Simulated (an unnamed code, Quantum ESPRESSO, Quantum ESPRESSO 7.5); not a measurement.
# Au(100), 5 layers: capacitance across a vacuum gap

Aim: potential against charge for Au(100), 5 layers facing a metal electrode, and the capacitance that follows.

Method: plane-wave DFT, PBE, GBRV ultrasoft pseudopotentials (geometry by the unnamed code with PAW datasets; geometry under PBE), in Quantum ESPRESSO 7.5.

**What experiment says.**

For Au (clean (100) face, which reconstructs), “Properties of real metallic surfaces: Effects of density functional semilocality and van der Waals nonlocality” (2017, arxiv:1702.08515) quotes earlier work: work function (clean (100) face, which reconstructs) 5.22 eV.

## Step 1: The starting structure

The cell holds 5 atoms: 5 Au. Cell: a = 2.885 Å, b = 2.885 Å, c = 23.160 Å, α = 90.0°, β = 90.0°, γ = 90.0°. It derives from Au. Vacuum lies along c.

## Step 2: Relaxation with the unnamed code

A relaxation in the unnamed code fixes the structure of this slab for the runs on it.

Contents of input.yaml:

```yaml
crystal:
  lattice:
    - [2.8849956672, 0.0, 0.0]
    - [0.0, 2.8849956672, 0.0]
    - [0.0, 0.0, 23.16]
  atoms:
    - { symbol: Au, position: [0.0, 0.0, 0.3238341969] }
    - { symbol: Au, position: [0.5, 0.5, 0.4119170984] }
    - { symbol: Au, position: [0.0, 0.0, 0.5] }
    - { symbol: Au, position: [0.5, 0.5, 0.5880829016] }
    - { symbol: Au, position: [0.0, 0.0, 0.6761658031] }
kpoints:
  mp_grid: { grid: [8, 8, 1] }
hamiltonian:
  xc: pbe
scf:
  occupations: { method: fermi_dirac, width: 0.1 }
  convergence: { dr2_threshold: 1.0e-08 }
efield:
  axis: 3
  dipole_correction: true
  ramp_position: 0.97
  ramp_width: 0.04
relax:
  f_tol: 0.01
  constraints: [{ sites: [0, 1, 2] }]
output:
  write_potential: true
  write_density: true
  volumetric_format: npy
```

Command:

```console
$ dft run input.yaml --threads 4 --pin off --max-ram 8192MiB --backend cpu --events-out ev --progress --plain --runs-dir out
```

Numbers of over 12 decimals in the logs are rounded to 6 here.

What it wrote:

```text
Engine: dft, aarch64-unknown-linux-gnu
Pseudopotentials: kind: paw
Pseudopotential: Au, paw, valence charge 19, recommended cutoff 420 eV (normal), Au.paw
Functional definition: PBE
  parameter kappa = 0.804
  parameter beta = 0.066725
  exchange = pbe_x(kappa = kappa, mu = beta*pi^2/3)
  correlation = pbe_c(beta = beta)
Crystal: 5 atoms, lattice volume = 192.765 Å³
Basis set: ecut = 420 eV, 3761 PW (Γ), exchange–correlation on 40×40×320 points (8 copies of the dense FFT grid, shifted against one another)
Bands: 57, of which v1, the nominal top of the filled ones, is band 48 counted from 1 (47 counted from 0)
Symmetry: 8 space group operations
k-points: 15 of 64
Non-local potential: Au, projectors of the file, l = 0: 3, l = 1: 2, l = 2: 2, l = 3: 1
PAW form: soft (Blöchl's): semilocal exchange-correlation on the pseudo side does not see the compensation charge
PAW one-centre angular grid: Au, 590 points (default); XC on 64 Gauss nodes
Initial density: superposition of atomic densities (neutral atoms: chi_scale 0, normalization atom), corrected by the library's trained network
Initial wavefunctions: pseudopotential atomic-orbital guess
Functional: x = pbe(κ = 0.804, μ = 0.219515), c = pbe(β = 0.066725)
SCF iter   1: F=—  HF=-65745.721145 eV  |F-HF|=—  |Δ(HF+E_count)|=         —  Δρ=3.63e-3  dr2=4.55e-1  ethr=1.77e-3  p=-0.000 e·Å  D=-3.53e-4 V/Å  ΔV_dip=0.01 eV  dr2_dipole=2.05e-5  V_vac-E_F(+/−)=4.62/4.61 eV  ⟨swp⟩=8.2  Hψ=3609  notcnv=0  defer=11
efield: sawtooth ramp at fractional position 0.9700 (set: `efield.ramp_position`, or a place that a band, a saddle search or an elastic batch's reference lends), width 0.0400; the density the first Hamiltonian is built on has a dipole p = -0.000 e·Å; the dipole correction subtracts the counter field D = -3.53e-4 V/Å, which shifts the + side's vacuum level by +0.01 eV against the − side's; the planar-averaged density in the ramp window peaks in size at 1.9e-5 e/Å³
preconditioner: auto → LDOS  [metal: Δε(μ)=0.063 eV  Ē_g=8.961 eV  σ=0.100 eV  W_gap=0.16  n_scr=44 (ndim 8)  ℏωp=19.8 eV  f_vac=0.510  D(μ)=1.74/eV (n_scr^D=8)  β→1.0]
SCF iter   2: F=—  HF=-65745.706726 eV  |F-HF|=—  |Δ(HF+E_count)|=   1.44e-2  Δρ=2.69e-3  dr2=5.36e-2  ethr=4.79e-4  p=0.000 e·Å  D=1.18e-4 V/Å  ΔV_dip=-0.00 eV  dr2_dipole=3.79e-6  V_vac-E_F(+/−)=5.13/5.13 eV  ⟨swp⟩=2.5  Hψ=1304  notcnv=0  defer=28
SCF iter   3: F=—  HF=-65745.699658 eV  |F-HF|=—  |Δ(HF+E_count)|=   7.07e-3  Δρ=6.62e-4  dr2=1.09e-3  ethr=5.64e-5  p=0.000 e·Å  D=2.72e-5 V/Å  ΔV_dip=-0.00 eV  dr2_dipole=2.74e-7  V_vac-E_F(+/−)=5.02/5.02 eV  ⟨swp⟩=2.0  Hψ=1191  notcnv=0  defer=28
SCF iter   4: F=—  HF=-65745.699812 eV  |F-HF|=—  |Δ(HF+E_count)|=   1.54e-4  Δρ=2.38e-4  dr2=2.18e-4  ethr=1.15e-6  p=0.000 e·Å  D=1.18e-5 V/Å  ΔV_dip=-0.00 eV  dr2_dipole=1.16e-8  V_vac-E_F(+/−)=5.04/5.04 eV  ⟨swp⟩=2.6  Hψ=1557  notcnv=0  defer=28
SCF iter   5: F=—  HF=-65745.699791 eV  |F-HF|=—  |Δ(HF+E_count)|=   2.15e-5  Δρ=6.17e-5  dr2=1.11e-5  ethr=2.30e-7  p=0.000 e·Å  D=5.11e-6 V/Å  ΔV_dip=-0.00 eV  dr2_dipole=1.47e-9  V_vac-E_F(+/−)=5.04/5.04 eV  ⟨swp⟩=2.1  Hψ=1323  notcnv=0  defer=28
SCF iter   6: F=—  HF=-65745.699741 eV  |F-HF|=—  |Δ(HF+E_count)|=   4.92e-5  Δρ=1.91e-5  dr2=7.95e-7  ethr=1.17e-8  p=0.000 e·Å  D=2.52e-6 V/Å  ΔV_dip=-0.00 eV  dr2_dipole=7.54e-11  V_vac-E_F(+/−)=5.04/5.04 eV  ⟨swp⟩=3.1  Hψ=1637  notcnv=0  defer=28
SCF iter   7: F=—  HF=-65745.699731 eV  |F-HF|=—  |Δ(HF+E_count)|=   1.03e-5  Δρ=6.42e-6  dr2=5.22e-8  ethr=8.37e-10  p=0.000 e·Å  D=6.39e-7 V/Å  ΔV_dip=-0.00 eV  dr2_dipole=1.55e-11  V_vac-E_F(+/−)=5.05/5.05 eV  ⟨swp⟩=2.1  Hψ=1279  notcnv=0  defer=27
SCF iter   8: F=-65745.699731 eV  HF=-65745.699731 eV  |F-HF|=1.04e-8  |Δ(HF+E_count)|=   7.59e-8  Δρ=1.74e-6  dr2=6.94e-9  ethr=1.05e-11  p=-0.000 e·Å  D=-1.16e-8 V/Å  ΔV_dip=0.00 eV  dr2_dipole=1.06e-11  V_vac-E_F(+/−)=5.05/5.05 eV  ⟨swp⟩=10.1  Hψ=5990  notcnv=0
SCF 1 converged in 8 iterations: F = -65745.699731 eV  dr2 = 6.94e-9
  greatest PAW one-centre occupation: 1.000 electrons in one spin orbital (limit 2), on the Au atom at site 2 (counted from 0), in its partial waves of l = 0
relax step   1: F+E_penalty+E_count = -65745.69973112 eV  Δ(F+E_penalty+E_count) = +0.000e0 eV  max|allowed force component| = 3.726e-1 eV/Å  Δτ_max = 0.0000 Å  (8 SCF iters, accepted)
Initial density: handed on by an earlier stage of this run
Initial wavefunctions: those handed on with the density
iter 1 solved again at ethr=7.06e-5 eV; its pass at ethr=3.10e-3 eV (dr2=6.71e-2 eV) is discarded
SCF iter   1: F=—  HF=-65745.759102 eV  |F-HF|=—  |Δ(HF+E_count)|=         —  Δρ=5.56e-3  dr2=6.63e-2  ethr=7.06e-5  p=0.000 e·Å  D=1.02e-5 V/Å  ΔV_dip=-0.00 eV  dr2_dipole=5.72e-5  V_vac-E_F(+/−)=5.07/5.07 eV  ⟨swp⟩=2.1  Hψ=3513  notcnv=0  defer=21
efield: sawtooth ramp at fractional position 0.9700 (set: `efield.ramp_position`, or a place that a band, a saddle search or an elastic batch's reference lends), width 0.0400; the density the first Hamiltonian is built on has a dipole p = 0.000 e·Å; the dipole correction subtracts the counter field D = 1.02e-5 V/Å, which shifts the + side's vacuum level by -0.00 eV against the − side's; the planar-averaged density in the ramp window peaks in size at 2.4e-5 e/Å³
preconditioner: auto → LDOS  [metal: Δε(μ)=0.091 eV  Ē_g=8.994 eV  σ=0.100 eV  W_gap=0.22  n_scr=44 (ndim 8)  ℏωp=19.8 eV  f_vac=0.502  D(μ)=1.59/eV (n_scr^D=8)  β→1.0]
SCF iter   2: F=—  HF=-65745.764286 eV  |F-HF|=—  |Δ(HF+E_count)|=   5.18e-3  Δρ=4.31e-3  dr2=1.04e-1  ethr=6.98e-5  p=0.007 e·Å  D=7.00e-3 V/Å  ΔV_dip=-0.16 eV  dr2_dipole=1.34e-2  V_vac-E_F(+/−)=4.89/5.05 eV  ⟨swp⟩=2.3  Hψ=1478  notcnv=0  defer=21
SCF iter   3: F=—  HF=-65745.743230 eV  |F-HF|=—  |Δ(HF+E_count)|=   2.11e-2  Δρ=8.47e-4  dr2=2.01e-3  ethr=6.98e-5  p=-0.002 e·Å  D=-2.18e-3 V/Å  ΔV_dip=0.05 eV  dr2_dipole=7.98e-5  V_vac-E_F(+/−)=5.10/5.05 eV  ⟨swp⟩=2.0  Hψ=1415  notcnv=0  defer=21
SCF iter   4: F=—  HF=-65745.742942 eV  |F-HF|=—  |Δ(HF+E_count)|=   2.88e-4  Δρ=3.40e-4  dr2=4.48e-4  ethr=2.12e-6  p=-0.001 e·Å  D=-1.35e-3 V/Å  ΔV_dip=0.03 eV  dr2_dipole=1.68e-6  V_vac-E_F(+/−)=5.09/5.05 eV  ⟨swp⟩=2.7  Hψ=1463  notcnv=0  defer=21
SCF iter   5: F=—  HF=-65745.742848 eV  |F-HF|=—  |Δ(HF+E_count)|=   9.42e-5  Δρ=1.13e-4  dr2=3.06e-5  ethr=4.71e-7  p=-0.002 e·Å  D=-1.75e-3 V/Å  ΔV_dip=0.04 eV  dr2_dipole=2.69e-7  V_vac-E_F(+/−)=5.09/5.05 eV  ⟨swp⟩=2.1  Hψ=1200  notcnv=0  defer=21
SCF iter   6: F=—  HF=-65745.742791 eV  |F-HF|=—  |Δ(HF+E_count)|=   5.73e-5  Δρ=2.62e-5  dr2=1.82e-6  ethr=3.22e-8  p=-0.002 e·Å  D=-1.88e-3 V/Å  ΔV_dip=0.04 eV  dr2_dipole=2.04e-10  V_vac-E_F(+/−)=5.10/5.05 eV  ⟨swp⟩=2.0  Hψ=1297  notcnv=0  defer=21
SCF iter   7: F=—  HF=-65745.742818 eV  |F-HF|=—  |Δ(HF+E_count)|=   2.68e-5  Δρ=6.06e-6  dr2=7.33e-8  ethr=1.91e-9  p=-0.002 e·Å  D=-1.90e-3 V/Å  ΔV_dip=0.04 eV  dr2_dipole=3.27e-11  V_vac-E_F(+/−)=5.10/5.05 eV  ⟨swp⟩=2.0  Hψ=1383  notcnv=0  defer=26
SCF iter   8: F=-65745.742818 eV  HF=-65745.742818 eV  |F-HF|=8.92e-9  |Δ(HF+E_count)|=   3.83e-8  Δρ=1.49e-6  dr2=3.11e-9  ethr=1.05e-11  p=-0.002 e·Å  D=-1.90e-3 V/Å  ΔV_dip=0.04 eV  dr2_dipole=2.60e-11  V_vac-E_F(+/−)=5.10/5.05 eV  ⟨swp⟩=10.5  Hψ=6155  notcnv=0
SCF 2 converged in 8 iterations: F = -65745.742818 eV  dr2 = 3.11e-9
relax step   2: F+E_penalty+E_count = -65745.74281755 eV  Δ(F+E_penalty+E_count) = -4.309e-2 eV  max|allowed force component| = 2.274e-2 eV/Å  Δτ_max = 0.1958 Å  (8 SCF iters, accepted)
SCF iter   1: F=—  HF=-65745.743174 eV  |F-HF|=—  |Δ(HF+E_count)|=         —  Δρ=4.35e-4  dr2=4.35e-4  ethr=4.12e-6  p=-0.002 e·Å  D=-1.90e-3 V/Å  ΔV_dip=0.04 eV  dr2_dipole=8.75e-7  V_vac-E_F(+/−)=5.10/5.06 eV  ⟨swp⟩=3.3  Hψ=1997  notcnv=0  defer=27
efield: sawtooth ramp at fractional position 0.9700 (set: `efield.ramp_position`, or a place that a band, a saddle search or an elastic batch's reference lends), width 0.0400; the density the first Hamiltonian is built on has a dipole p = -0.002 e·Å; the dipole correction subtracts the counter field D = -1.90e-3 V/Å, which shifts the + side's vacuum level by +0.04 eV against the − side's; the planar-averaged density in the ramp window peaks in size at 2.2e-5 e/Å³
preconditioner: auto → LDOS  [metal: Δε(μ)=0.091 eV  Ē_g=8.960 eV  σ=0.100 eV  W_gap=0.21  n_scr=44 (ndim 8)  ℏωp=19.8 eV  f_vac=0.501  D(μ)=1.57/eV (n_scr^D=8)  β→1.0]
SCF iter   2: F=—  HF=-65745.743221 eV  |F-HF|=—  |Δ(HF+E_count)|=   4.67e-5  Δρ=3.77e-4  dr2=7.52e-4  ethr=4.58e-7  p=-0.001 e·Å  D=-1.22e-3 V/Å  ΔV_dip=0.03 eV  dr2_dipole=1.11e-4  V_vac-E_F(+/−)=5.08/5.05 eV  ⟨swp⟩=2.9  Hψ=1584  notcnv=0  defer=27
SCF iter   3: F=—  HF=-65745.743071 eV  |F-HF|=—  |Δ(HF+E_count)|=   1.50e-4  Δρ=6.75e-5  dr2=1.54e-5  ethr=4.58e-7  p=-0.002 e·Å  D=-2.02e-3 V/Å  ΔV_dip=0.05 eV  dr2_dipole=2.74e-6  V_vac-E_F(+/−)=5.10/5.05 eV  ⟨swp⟩=2.0  Hψ=1298  notcnv=0  defer=27
SCF iter   4: F=—  HF=-65745.743040 eV  |F-HF|=—  |Δ(HF+E_count)|=   3.13e-5  Δρ=3.27e-5  dr2=4.27e-6  ethr=1.62e-8  p=-0.002 e·Å  D=-2.01e-3 V/Å  ΔV_dip=0.05 eV  dr2_dipole=2.60e-8  V_vac-E_F(+/−)=5.10/5.05 eV  ⟨swp⟩=3.0  Hψ=1544  notcnv=0  defer=27
SCF iter   5: F=—  HF=-65745.743031 eV  |F-HF|=—  |Δ(HF+E_count)|=   8.48e-6  Δρ=1.53e-5  dr2=6.55e-7  ethr=4.50e-9  p=-0.002 e·Å  D=-2.04e-3 V/Å  ΔV_dip=0.05 eV  dr2_dipole=2.35e-9  V_vac-E_F(+/−)=5.10/5.05 eV  ⟨swp⟩=2.0  Hψ=1173  notcnv=0  defer=27
SCF iter   6: F=—  HF=-65745.743031 eV  |F-HF|=—  |Δ(HF+E_count)|=   1.07e-7  Δρ=3.56e-6  dr2=4.05e-8  ethr=6.89e-10  p=-0.002 e·Å  D=-2.06e-3 V/Å  ΔV_dip=0.05 eV  dr2_dipole=1.23e-10  V_vac-E_F(+/−)=5.10/5.05 eV  ⟨swp⟩=2.0  Hψ=1241  notcnv=0  defer=27
SCF iter   7: F=-65745.743031 eV  HF=-65745.743031 eV  |F-HF|=1.16e-10  |Δ(HF+E_count)|=   4.47e-9  Δρ=7.34e-7  dr2=1.06e-9  ethr=1.05e-11  p=-0.002 e·Å  D=-2.06e-3 V/Å  ΔV_dip=0.05 eV  dr2_dipole=4.02e-11  V_vac-E_F(+/−)=5.10/5.05 eV  ⟨swp⟩=10.0  Hψ=5882  notcnv=0
SCF 3 converged in 7 iterations: F = -65745.743031 eV  dr2 = 1.06e-9
relax step   3: F+E_penalty+E_count = -65745.74303098 eV  Δ(F+E_penalty+E_count) = -2.134e-4 eV  max|allowed force component| = 1.632e-3 eV/Å  Δτ_max = 0.0148 Å  (7 SCF iters, accepted)
NSCF: frozen V_eff on 15 k-points
the band table was solved once a step of the walk had ended and its energy, with any forces and stress, was formed, with the checks that follow a solve (4341 applications of the Hamiltonian). They found nothing against the state; the energy, forces and stress were not computed again (output.eigenvalues in the input reference)
WARN: The output density's exchange-correlation potential varies sharply where the density is thin. Do not read a vacuum level from v_tot or v_xc, or from such a field of the output density. On a cell that repeats whose density bears no net charge and no dipole along the vacuum's axis use v_es (v_loc + v_h of the components); under efield.dipole_correction with no amplitude use v_es + v_field, which holds any externa [...]
SCF converged after 7 iterations
Free energy (F): -65745.743031 eV
Harris-Foulkes:  -65745.743031 eV  (|F-HF|=1.16e-10)
Internal energy: -65745.693187 eV  (E = F + TS)
E sigma→0 (E₀):  -65745.718109 eV
Entropy (-TS):   -0.049844 eV (-9.969 meV/atom)
Fermi energy:    6.263405 eV
Dipole field:    D = -0.002071 V/Å  (p = -0.002206 e·Å, saw-weighted, corrected)
Work function:   Φ+ = 5.1019 eV   Φ− = 5.0539 eV
Levels:          The Fermi level and band energies are counted from a zero that moves with the ramp; work functions are not
--- Per-component energies (eV) ---
  E_band       = -2373.689245
  E_kinetic    = 3021.978429
  E_local      = -124997.687938  (includes V_loc(G=0)·N_el)
  E_nonlocal   = 372.142175
  E_hartree    = 61205.872688
  E_xc         = -1137.481620
  E_vxc        = -1372.488764  (∫ρ·V_xc dr)
  E_paw        = -48534.452074  (= ΣΔE_a)
  E_vpaw       = -1809.445404  (= ΣTr[D̂ρ^β])
  E_aug_tail   = 0.007246  (compensation charges beyond the density's cutoff)
  E_efield     = 0.000002  (sawtooth field / dipole correction)
  E_vefield    = 0.058444  (∫n·V_field dr)
  E_ewald      = 44323.927905
  E_smearing   = -0.049844  (= −TS)
  E_closure    = 0.000000  (closes the sum)
  Σ components = -65745.743031   (vs F -65745.743031, Δ=0.00e0)
--- Forces (eV/Å), atoms counted from 1 ---
  atom   1  Au    -0.00000000     0.00000000    -0.38072213
  atom   2  Au    -0.00000000    -0.00000000    -0.08970086
  atom   3  Au     0.00000000    -0.00000000     0.46938538
  atom   4  Au    -0.00000000    -0.00000000    -0.00060391
  atom   5  Au     0.00000000    -0.00000000     0.00163243
  max |Σ_I F_I| component: 9.08e-6 eV/Å
--- Band table (eV; the first three rows and the last of 15) ---
  k-point 0: bands = [... 44 lower, 4.0702, 4.3095, 4.3737, 4.4771, 4.4771, 6.0848, 7.4198, 10.9778, ... 5 higher]
  k-point 1: bands = [... 44 lower, 4.1189, 4.1828, 4.2910, 4.4974, 4.7546, 6.7369, 8.3224, 11.2108, ... 5 higher]
  k-point 2: bands = [... 44 lower, 4.1076, 4.1080, 4.3383, 4.3732, 5.7493, 7.9501, 10.0793, 11.0538, ... 5 higher]
  k-point 14: bands = [... 44 lower, 5.1792, 8.2657, 8.2657, 10.0720, 10.0720, 11.3116, 11.3246, 11.8063, ... 5 higher]
--- Relaxed structure (3 steps of the walk, 3 accepted, 0 SCFs on fresh bases) ---
  F+E_penalty+E_count = -65745.74303098 eV   max|allowed force component| = 1.632e-3 eV/Å
  atoms:
    - { symbol: Au, position: [0.0, 0.0, 0.323834] }
    - { symbol: Au, position: [0.5, 0.5, 0.411917] }
    - { symbol: Au, position: [0.0, 0.0, 0.500000] }
    - { symbol: Au, position: [0.5, 0.5, 0.593109] }
    - { symbol: Au, position: [1.4184063540765552e-17, 0.0, 0.685260] }
```

Elapsed: 20 s, on 4 threads of Arm Neoverse N1, shared host; peak memory 0.55 GiB.

Relaxation path:

```csv
step,energy less that of the first step (eV),largest force component (eV/Å)
1,0.0000,0.3726
2,-0.0431,0.0227
3,-0.0433,0.0016
```

The atoms that moved most (Å):

```csv
atom,dx,dy,dz,length
Au5,0.000,0.000,0.211,0.211
Au4,0.000,0.000,0.116,0.116
```

Final coordinates:

```xyz
5
Lattice="2.8850 0.0000 0.0000 0.0000 2.8850 0.0000 0.0000 0.0000 23.1600" Properties=species:S:1:pos:R:3
Au    0.0000    0.0000    7.5000
Au    1.4425    1.4425    9.5400
Au    0.0000    0.0000   11.5800
Au    1.4425    1.4425   13.7364
Au    0.0000    0.0000   15.8706
```

The relaxation lowers the energy by 9 meV an atom. Held were the atoms numbered 1, 2 and 3; the forces quoted are those on the free ones.

Numbers from this step:

- free energy: -65745.7430 eV
- energy at zero smearing: -65745.7181 eV
- smearing term TS: 0.04984 eV
- Fermi energy: 6.263 eV
- symmetry operations: 8
- work function of the upper face: 5.102 eV
- work function of the lower face: 5.054 eV
- dipole along the normal: -0.002206 e·Å

[end of part 1 of 6]

[Logs are printed without paths, hosts, clocks, repeated set-up lines and the standing remarks that a program may print on its own settings, such as how far it seeks lower states.]

[Hosts, paths, dates, database ids (printed as entryN), source tags and the programs' standing remarks are cut or masked in the printed files.]

[Maps of the electrostatic potential energy from the unnamed code leave out the sawtooth potential of an applied field or a dipole correction, so their vacuum need not be flat; planar profiles and work functions include it.]
